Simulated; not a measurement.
# The (100) face of NaBi (slab Na2Bi3): surface electronic structure, part 2 of 2

Aim: the bands that angle-resolved photoemission would see on the (100) face of NaBi (slab Na2Bi3), and the vacuum level.

DFT, PBEsol, plane-wave PAW, default files, scalar-relativistic (the session's first sound run).

So far, work function, upper face (eV): step 2 (relaxing the atoms) 4.47.

### Step 3. Layer-resolved bands, DOS and potential (continued)

Maxima picked by a test of local sharpness, so broad peaks and shoulders can be missing; peaks within 0.45 eV of a curve's cut are left out. Valence peaks, by row:

| photon energy (eV) | binding energy (eV) | height (% of the maximum within 13 eV) | main shell | its share (%) |
| --- | --- | --- | --- | --- |
| 21.2 | 10.1 | 18.69 | Bi 6s | 81.12 |
| 21.2 | 1.75 | 91.87 | Bi 6p | 98.66 |
| 21.2 | 0.75 | 100 | Bi 6p | 98.78 |
| 100 | 22.4 | 6003 | Bi 5d | 83.74 |
| 100 | 10.4 | 85.39 | Bi 6s | 37.96 |
| 100 | 1.75 | 93.52 | Bi 6p | 75.4 |
| 100 | 0.75 | 100 | Bi 6p | 79.66 |
| 1487 | 22.35 | 2982 | Bi 5d | 98.81 |
| 1487 | 10.2 | 90.78 | Bi 6s | 75.45 |
| 1487 | 1.75 | 94 | Bi 6p | 87.47 |
| 1487 | 0.75 | 100 | Bi 6p | 88.49 |
| 8048 | 22.35 | 1193 | Bi 5d | 99.83 |
| 8048 | 10.15 | 93.24 | Bi 6s | 88.47 |
| 8048 | 1.75 | 93.04 | Bi 6p | 92.02 |
| 8048 | 0.75 | 100 | Bi 6p | 91.83 |
| 9252 | 22.35 | 1065 | Bi 5d | 99.84 |
| 9252 | 10.15 | 95.78 | Bi 6s | 89.6 |
| 9252 | 1.75 | 92.96 | Bi 6p | 92.17 |
| 9252 | 0.75 | 100 | Bi 6p | 91.89 |

The planar mean, electrostatic potential oscillates, so the rows of the table below give means over windows of 1.17 Å about each position, cut where the curve ends. Its maxima inside the range that stand out by 2 % of the span (Å: eV): 7.6: -2.92, 8.8: -0.480, 11.0: -0.480, 12.2: -2.92. Its minima: 6.8: -10.5, 8.1: -3.84, 10.0: -10.6, 11.7: -3.84, 13.1: -10.5.

From the Fermi level. Table of planar mean, electrostatic potential by z; means over each step:

| z (Å) | planar mean, electrostatic potential (eV) |
| --- | --- |
| 0.58 | 4.49 |
| 1.75 | 4.49 |
| 2.92 | 4.48 |
| 4.09 | 4.42 |
| 5.26 | 3.09 |
| 6.43 | -7.04 |
| 7.60 | -4.47 |
| 8.77 | -2.07 |
| 9.95 | -8.54 |
| 11.11 | -1.98 |
| 12.29 | -4.86 |
| 13.45 | -6.36 |
| 14.62 | 3.34 |
| 15.79 | 4.43 |
| 16.96 | 4.49 |
| 18.13 | 4.49 |
| 19.30 | 4.49 |

The broadened DOS, unweighted empty DOS by E, zero at the Fermi level; read off at these points:

| E (eV) | broadened DOS, unweighted empty DOS (states/eV/cell) |
| --- | --- |
| -0.93 | 2.1e-5 |
| -0.62 | 0.00451 |
| -0.42 | 0.0593 |
| -0.12 | 0.700 |
| -0.03 | 1.15 |
| 0.17 | 2.13 |
| 0.47 | 2.83 |
| 0.68 | 2.56 |
| 0.97 | 1.53 |
| 1.27 | 1.10 |
| 1.48 | 1.16 |
| 1.77 | 1.52 |
| 2.08 | 2.38 |
| 2.27 | 2.63 |
| 2.38 | 2.51 |
| 2.58 | 2.05 |
| 2.88 | 2.03 |
| 3.17 | 2.98 |
| 3.38 | 3.34 |
| 3.67 | 3.71 |
| 3.98 | 3.87 |
| 4.28 | 3.66 |
| 4.47 | 3.90 |
| 4.78 | 4.45 |

The spectra weight each projected shell by its atomic cross section (Dirac–Hartree–Slater) and angular factor, for unpolarised light with the analyser at 54.7° from the beam. Broadening, on top of any smearing of the DOS itself: a Gaussian of 0.35 eV and a Lorentzian of 0.05 eV plus 0.08 times the binding energy (full widths), Fermi edge at 20 K. Each atom is damped by exp[−depth/(λ cos θ)], θ = 45° from the normal, λ from the universal curve. Curves are cut 10 eV under the photon energy, above any shell that the free atom's threshold puts out of reach, or at the lower edge of the window: 11.2 eV at 21.2 eV, 25.9 eV at 100 eV, 25.9 eV at 1486.7 eV, 25.9 eV at 8047.8 eV and 25.9 eV at 9251.7 eV. A star in tables and legends marks shells that hold the states left over by the projection (0.3 % of the filled ones), a stand-in for orbitals that the files don't project on. Dipole terms alone, which is rough above 3 keV; no background, satellites or final-state effects.

Share of each shell in the spectrum's area (%), by photon energy:

| shell | 21.2 eV | 100 eV | 1486.7 eV | 8047.8 eV | 9251.7 eV |
| --- | --- | --- | --- | --- | --- |
| Bi 6s | 12.8 | 0.4 | 2.4 | 6.8 | 7.7 |
| Bi 6p | 86.7 | 1.0 | 2.9 | 7.1 | 7.8 |
| Bi 5d | 0.0 | 59.6 | 90.8 | 85.7 | 84.1 |
| Na 2p | 0.0 | 39.0 | 3.8 | 0.4 | 0.3 |

Cross sections used, in Mb an electron:

| shell | 21.2 eV | 100 eV | 1486.7 eV | 8047.8 eV | 9251.7 eV |
| --- | --- | --- | --- | --- | --- |
| Bi 6s | 0.44 | 0.016 | 5.5e-4 | 3.0e-5 | 2.3e-5 |
| Bi 6p | 1.4 | 0.019 | 3.6e-4 | 1.7e-5 | 1.3e-5 |
| Bi 5d | - | 0.42 | 0.0041 | 7.5e-5 | 4.9e-5 |
| Na 2p | - | 0.79 | 4.4e-4 | 9.0e-7 | 5.2e-7 |

Regions along c: top from 11.3 to 17.1 Å, middle from 8.6 to 11.3 Å.

States with weight above 0.08 nearest the zero at X of the zone, within the window kept, -4.1 to 3.2 eV (levels that the program groups as degenerate share a row):

| E (eV) | weight, total | weight, top | weight, middle |
| --- | --- | --- | --- |
| -4.07 | 1.00 | 0.20 | 0.60 |
| -3.06 | 1.00 | 0.49 | 0.02 |
| -2.32 | 1.00 | 0.34 | 0.33 |
| -1.74 | 1.00 | 0.32 | 0.36 |
| -0.06 | 1.00 | 0.22 | 0.56 |
| 0.78 | 1.00 | 0.47 | 0.06 |
| 0.93 | 1.00 | 0.49 | 0.02 |
| 1.78 | 1.00 | 0.32 | 0.36 |

States with weight above 0.08 nearest the zero at Γ of the zone, within the window kept, -4.1 to 3.2 eV (levels that the program groups as degenerate share a row):

| E (eV) | weight, total | weight, top | weight, middle |
| --- | --- | --- | --- |
| -3.40 | 1.00 | 0.32 | 0.36 |
| -1.72 | 1.00 | 0.20 | 0.60 |
| -0.98 | 1.00 | 0.46 | 0.07 |
| -0.71 | 1.00 | 0.49 | 0.02 |
| 0.02 | 1.00 | 0.34 | 0.32 |
| 1.10 | 1.00 | 0.20 | 0.60 |
| 1.70 | 1.00 | 0.36 | 0.26 |
| 2.65 | 1.00 | 0.43 | 0.14 |
| 3.12 | 1.00 | 0.20 | 0.59 |

States with weight above 0.08 nearest the zero at Y of the zone, within the window kept, -4.1 to 3.2 eV (levels that the program groups as degenerate share a row):

| E (eV) | weight, total | weight, top | weight, middle |
| --- | --- | --- | --- |
| -3.77 | 1.00 | 0.20 | 0.60 |
| -3.11 | 1.00 | 0.32 | 0.36 |
| -2.57 | 1.00 | 0.48 | 0.04 |
| -1.64 | 1.00 | 0.35 | 0.30 |
| -0.66 | 1.00 | 0.47 | 0.06 |
| 2.16 | 1.00 | 0.33 | 0.34 |
| 2.88 | 1.00 | 0.35 | 0.30 |

States with weight above 0.08 nearest the zero at S of the zone, within the window kept, -4.1 to 3.2 eV (levels that the program groups as degenerate share a row):

| E (eV) | weight, total | weight, top | weight, middle |
| --- | --- | --- | --- |
| -3.74 | 1.00 | 0.20 | 0.60 |
| -2.80 | 1.00 | 0.49 | 0.02 |
| -2.12 | 1.00 | 0.34 | 0.33 |
| -1.72 | 1.00 | 0.20 | 0.59 |
| -1.55 | 1.00 | 0.32 | 0.36 |
| -0.64 | 1.00 | 0.48 | 0.03 |
| 0.20 | 1.00 | 0.34 | 0.32 |
| 1.00 | 1.00 | 0.47 | 0.06 |
| 1.91 | 1.00 | 0.16 | 0.67 |

The largest force component on a free atom is 0.055 eV/Å, a little over the usual target of 0.03 eV/Å. At the Fermi level the DOS is 2.68 states/eV a cell, and on the broadened curves Bi 6p holds 94 % of the total there.

### Step 4. With spin–orbit coupling

This step: DFT, PBEsol, plane-wave PAW, default files, with spin-orbit coupling.

Spin–orbit coupling splits and shifts levels of heavy atoms, so the bands are solved again with spinors.

Contents of input.yaml:

```yaml
crystal:
  lattice:
    - [3.40520362, 0.0, 0.0]
    - [0.0, 4.86713862, 0.0]
    - [0.0, 0.0, 19.81040724]
  atoms:
    - { symbol: Bi, position: [1.0, 1.0, 0.661814403] }
    - { symbol: Na, position: [0.5, 0.5, 0.5907030723] }
    - { symbol: Bi, position: [1.0, 1.0, 0.5] }
    - { symbol: Na, position: [0.5, 0.5, 0.4092969277] }
    - { symbol: Bi, position: [1.0, 1.0, 0.338185597] }
kpoints:
  mp_grid: { grid: [12, 8, 1] }
  band_path:
    path:
      - [0.5, 0.0, 0.0]
      - [0.0, 0.0, 0.0]
      - [0.0, 0.5, 0.0]
      - [0.5, 0.5, 0.0]
      - [0.5, 0.0, 0.0]
    npoints: 15
scf:
  occupations: { method: fermi_dirac, width: 0.05 }
  n_extra_bands: 20
hamiltonian:
  xc: pbesol
  pseudopotentials: { kind: paw_fr }
output:
  forces: true
  write_potential: true
  volumetric_format: []
  fatbands: true
magnetization:
  noncollinear: true
  spin_orbit: true
```

Run with:

```bash
> dft run input.yaml --threads 4 --pin off --max-ram 8192MiB --backend cpu --events-out ev --progress --plain --runs-dir out
```

It took 2.3 min on 4 threads of Intel Xeon at 2.60GHz (Ice Lake), shared host; peak memory 2.8 GiB.

This step gave:

```yaml
free_energy: -39800.9310 eV
energy_at_zero_smearing: -39800.9215 eV
smearing_term_ts: 0.01898 eV
fermi_energy: 1.241 eV
work_function_upper_face: 4.272 eV
work_function_lower_face: 4.272 eV
```

The electronic bands at the labelled points (eV, zero at the Fermi level; # counts the bands kept):

| point | #7 | #8 | #9 | #10 | #11 | #12 | #13 | #14 |
| --- | --- | --- | --- | --- | --- | --- | --- | --- |
| X | -1.48 | -1.48 | -0.24 | -0.24 | 0.17 | 0.17 | 1.45 | 1.45 |
| 0.53 of the way | -0.66 | -0.66 | 0.05 | 0.05 | 0.18 | 0.18 | 0.40 | 0.40 |
| Γ | -0.42 | -0.42 | -0.15 | -0.15 | 1.02 | 1.02 | 1.46 | 1.46 |
| 0.53 of the way | -1.13 | -1.13 | -0.81 | -0.81 | 1.42 | 1.42 | 3.13 | 3.13 |
| Y | -1.64 | -1.64 | -0.78 | -0.78 | 1.54 | 1.54 | 2.77 | 2.77 |
| 0.53 of the way | -1.41 | -1.41 | -0.88 | -0.88 | -0.62 | -0.62 | 0.40 | 0.40 |
| S | -1.76 | -1.76 | -1.24 | -1.24 | -0.76 | -0.76 | 0.35 | 0.35 |
| 0.47 of the way | -1.38 | -1.38 | -1.20 | -1.20 | -0.33 | -0.33 | 0.88 | 0.88 |
| X | -1.48 | -1.48 | -0.24 | -0.24 | 0.17 | 0.17 | 1.45 | 1.45 |

The two runs compared:

| quantity | this run | base run | difference |
| --- | --- | --- | --- |
| work function, upper face (eV) | 4.2725 | 4.4889 | -0.216 |
| work function, lower face (eV) | 4.2725 | 4.4889 | -0.216 |

The two runs differ clearly in the work function, upper face: 4.27 eV against 4.49 eV.

### Step 5. Maps in the surface zone

This step: DFT, PBEsol, plane-wave PAW, default files, scalar-relativistic.

Analysers record intensity over the zone at fixed energy, so the same weights are taken on a square grid of wave vectors.

Contents of input.yaml:

```yaml
crystal:
  lattice:
    - [3.40520362, 0.0, 0.0]
    - [0.0, 4.86713862, 0.0]
    - [0.0, 0.0, 19.81040724]
  atoms:
    - { symbol: Bi, position: [1.0, 1.0, 0.661814403] }
    - { symbol: Na, position: [0.5, 0.5, 0.5907030723] }
    - { symbol: Bi, position: [1.0, 1.0, 0.5] }
    - { symbol: Na, position: [0.5, 0.5, 0.4092969277] }
    - { symbol: Bi, position: [1.0, 1.0, 0.338185597] }
kpoints:
  mp_grid: { grid: [12, 8, 1] }
scf:
  occupations: { method: fermi_dirac, width: 0.05 }
  n_extra_bands: 10
hamiltonian:
  xc: pbesol
  pseudopotentials: { kind: paw }
output:
  forces: true
  write_potential: true
  volumetric_format: []
  eigenstates:
    kpoints:
      - [0.3800035, 0.1138242, 0.0]
      - [0.4575031, 0.1138242, 0.0]
      - [-0.4649974, 0.1138242, 0.0]
      - [-0.3874978, 0.1138242, 0.0]
      - [-0.3099983, 0.1138242, 0.0]
      - [-0.2324987, 0.1138242, 0.0]
      # [... 73 more points ...]
      - [-0.0774996, 0.0, 0.0]
      - [0.0, 0.0, 0.0]
    e_range: [-3.0, 1.5]
    unfold:
      supercell_matrix: [[1, 0, 0], [0, 1, 0], [0, 0, 1]]
      layers:
        axis: 3
        edges: [0.136271, 0.431972, 0.432072, 0.567927, 0.568027, 0.863728]
```

Run time: 15 s. Hardware: 4 threads; peak memory 0.99 GiB; 58 s of CPU time.

This step gave:

| Quantity | Value |
| --- | --- |
| free energy | -39677.8624 eV |
| energy at zero smearing | -39677.8509 eV |
| smearing term TS | 0.02295 eV |
| Fermi energy | 1.094 eV |
| work function, upper face | 4.489 eV |
| work function, lower face | 4.489 eV |

A(k, E = +0.00 eV), top over kx and ky. Zero: Fermi level; centre [0, 0, 0]; axes [1, 0, 0], [0, 1, 0].

Values in eV⁻¹, 12 rows by 16 columns, each cell a mean:
```
0.27 0.42 0.35 0.59 1.64 1.31 0.58 0.15 0.15 0.58 1.31 1.64 0.59 0.35 0.42 0.27
0.46 0.57 0.49 0.42 0.67 0.70 0.08 0.04 0.04 0.08 0.70 0.67 0.42 0.49 0.57 0.46
0.40 0.30 0.32 0.46 0.55 0.83 0.08 0.04 0.04 0.08 0.83 0.55 0.46 0.32 0.30 0.40
0.44 0.25 0.27 0.44 0.55 0.75 0.08 0.04 0.04 0.08 0.75 0.55 0.44 0.27 0.25 0.44
0.39 0.75 0.61 0.46 0.84 0.82 0.12 0.05 0.05 0.12 0.82 0.84 0.46 0.61 0.75 0.39
0.21 0.21 0.22 0.60 1.94 1.53 0.65 0.43 0.43 0.65 1.53 1.94 0.60 0.22 0.21 0.21
0.21 0.21 0.22 0.60 1.94 1.53 0.65 0.43 0.43 0.65 1.53 1.94 0.60 0.22 0.21 0.21
0.39 0.75 0.61 0.46 0.84 0.82 0.12 0.05 0.05 0.12 0.82 0.84 0.46 0.61 0.75 0.39
0.44 0.25 0.27 0.44 0.55 0.75 0.08 0.04 0.04 0.08 0.75 0.55 0.44 0.27 0.25 0.44
0.40 0.30 0.32 0.46 0.55 0.83 0.08 0.04 0.04 0.08 0.83 0.55 0.46 0.32 0.30 0.40
0.46 0.57 0.49 0.42 0.67 0.70 0.08 0.04 0.04 0.08 0.70 0.67 0.42 0.49 0.57 0.46
0.27 0.42 0.35 0.59 1.64 1.31 0.58 0.15 0.15 0.58 1.31 1.64 0.59 0.35 0.42 0.27
```
Columns: kx (Å⁻¹) from -1.14 to 1.14; rows upwards: ky (Å⁻¹) from -1.14 to 1.14.

A(k, E = -0.50 eV), top over kx and ky. Zero: Fermi level; centre [0, 0, 0]; axes [1, 0, 0], [0, 1, 0].

Ten even steps from '_' (0.07 eV⁻¹) to '@' (1.96 eV⁻¹):
```
__::..__--@@--......--@@--__..::__
..______##::@@..__..@@::##______..
..==--..**..**..__..**..**..--==..
__::::__##..----..----..##__::::__
__::::__##..----..----..##__::::__
..----..**..##..__..##..**..----..
________%%::@@..__..@@::%%________
__....__--@@--......--@@--__....__
..______::--##--..--##--::______..
__....__--@@--......--@@--__....__
________%%::@@..__..@@::%%________
..----..**..##..__..##..**..----..
__::::__##..----..----..##__::::__
__::::__##..----..----..##__::::__
..==--..**..**..__..**..**..--==..
..______##::@@..__..@@::##______..
__::..__--@@--......--@@--__..::__
```
Columns: kx (Å⁻¹) from -1.14 to 1.14; rows upwards: ky (Å⁻¹) from -1.14 to 1.14.

Levels are drawn here with a half width of 0.1 eV, so heights of A(k,E) don't compare between steps with other widths.

In the map at +0.00 eV the intensity peaks 0.43 Å⁻¹ from the map's centre (the map runs past the first zone), and 25 % of the points pass 30 % of that peak; the grid step of 0.14 Å⁻¹ is coarse against sharp contours.

### Step 6. Spin texture

This step: DFT, PBEsol, plane-wave PAW, default files, with spin-orbit coupling.

Spinor states on a small grid round the zone centre. With an inversion centre and no moments every level is a pair of opposite spins, so no net spin is expected.

Contents of input.yaml:

```yaml
crystal:
  lattice:
    - [3.40520362, 0.0, 0.0]
    - [0.0, 4.86713862, 0.0]
    - [0.0, 0.0, 19.81040724]
  atoms:
    - { symbol: Bi, position: [1.0, 1.0, 0.661814403] }
    - { symbol: Na, position: [0.5, 0.5, 0.5907030723] }
    - { symbol: Bi, position: [1.0, 1.0, 0.5] }
    - { symbol: Na, position: [0.5, 0.5, 0.4092969277] }
    - { symbol: Bi, position: [1.0, 1.0, 0.338185597] }
kpoints:
  mp_grid: { grid: [12, 8, 1] }
  band_path:
    path:
      - [-0.216782, -0.3098517, 0.0]
      - [-0.1625865, -0.3098517, 0.0]
      - [-0.108391, -0.3098517, 0.0]
      - [-0.0541955, -0.3098517, 0.0]
      - [0.0, -0.3098517, 0.0]
      - [0.0541955, -0.3098517, 0.0]
      # [... 73 more points ...]
      - [0.1625865, 0.3098517, 0.0]
      - [0.216782, 0.3098517, 0.0]
    npoints: 1
scf:
  occupations: { method: fermi_dirac, width: 0.05 }
  n_extra_bands: 20
hamiltonian:
  xc: pbesol
  pseudopotentials: { kind: paw_fr }
output:
  forces: true
  write_potential: true
  volumetric_format: []
  fatbands: true
magnetization:
  noncollinear: true
  spin_orbit: true
```

Elapsed: 2.6 min, on 4 threads; peak memory 2.9 GiB.

Numbers from this step:

```
free energy               : -39800.9310 eV
energy at zero smearing   : -39800.9215 eV
smearing term TS          : 0.01898 eV
Fermi energy              : 1.241 eV
work function, upper face : 4.272 eV
work function, lower face : 4.272 eV
```

The spin that the program lists for each member of a degenerate pair is arbitrary, and the pair's sum vanishes, so no texture is drawn.

### Step 7. Results

```json
{"work function": "4.49 eV", "states held at the top": "-0.64 eV at S (48 % on each face); -0.66 eV at Y (47 % on each face); -0.71 eV at Γ (49 % on each face); 0.93 eV at X (49 % on each face)"}
```

What this shows: The Fermi level of the (100) face of NaBi (slab Na2Bi3) lies 4.49 eV below the vacuum. 7 levels of weight over 0.3 between −3.0 and 3.0 eV at the labelled points keep to the outer layers (over 36 % in the top region, under 6 % in the middle), as surface states do (in so thin a slab a quantum-well level with a node in the middle can look the same); of these the nearest to the zero is at -0.64 eV (S). At 21.2 eV the valence spectrum has its highest listed peaks within 10.8 eV at 0.8 eV (Bi 6p) and 1.8 eV (Bi 6p). At 1486.7 eV the valence spectrum has its highest listed peaks within 13 eV at 0.8 eV (Bi 6p), 1.8 eV (Bi 6p) and 10.2 eV (Bi 6s), and the deeper Bi 5d line at 22.4 eV is higher still (without the spin–orbit splitting that a measurement shows). The shell named is the one with most of the intensity, cross sections included, not always the one with most states there. With spin-orbit coupling on, the work function moves from 4.49 to 4.27 eV. The structure comes from a computed Materials Project entry, not from a measurement. Semilocal functionals put filled localised shells such as Bi 5d too near the top of the filled states. Small or evenly spaced maxima in the DOS and spectra can be ripples of the k-mesh or the slab's few quantum-well levels. The slab's own atoms span 6.4 Å, so bulk bands appear as a few quantum-well levels, and states of the two faces can mix.

[Logs are printed without paths, hosts, clocks, repeated set-up lines and the standing remarks that a program may print on its own settings, such as how far it seeks lower states.]

[Hosts, paths, dates, database ids (printed as entryN), source tags and the programs' standing remarks are cut or masked in the printed files.]

[Maps of the electrostatic potential energy from the program leave out the sawtooth potential of an applied field or a dipole correction, so their vacuum need not be flat; work functions include it.]
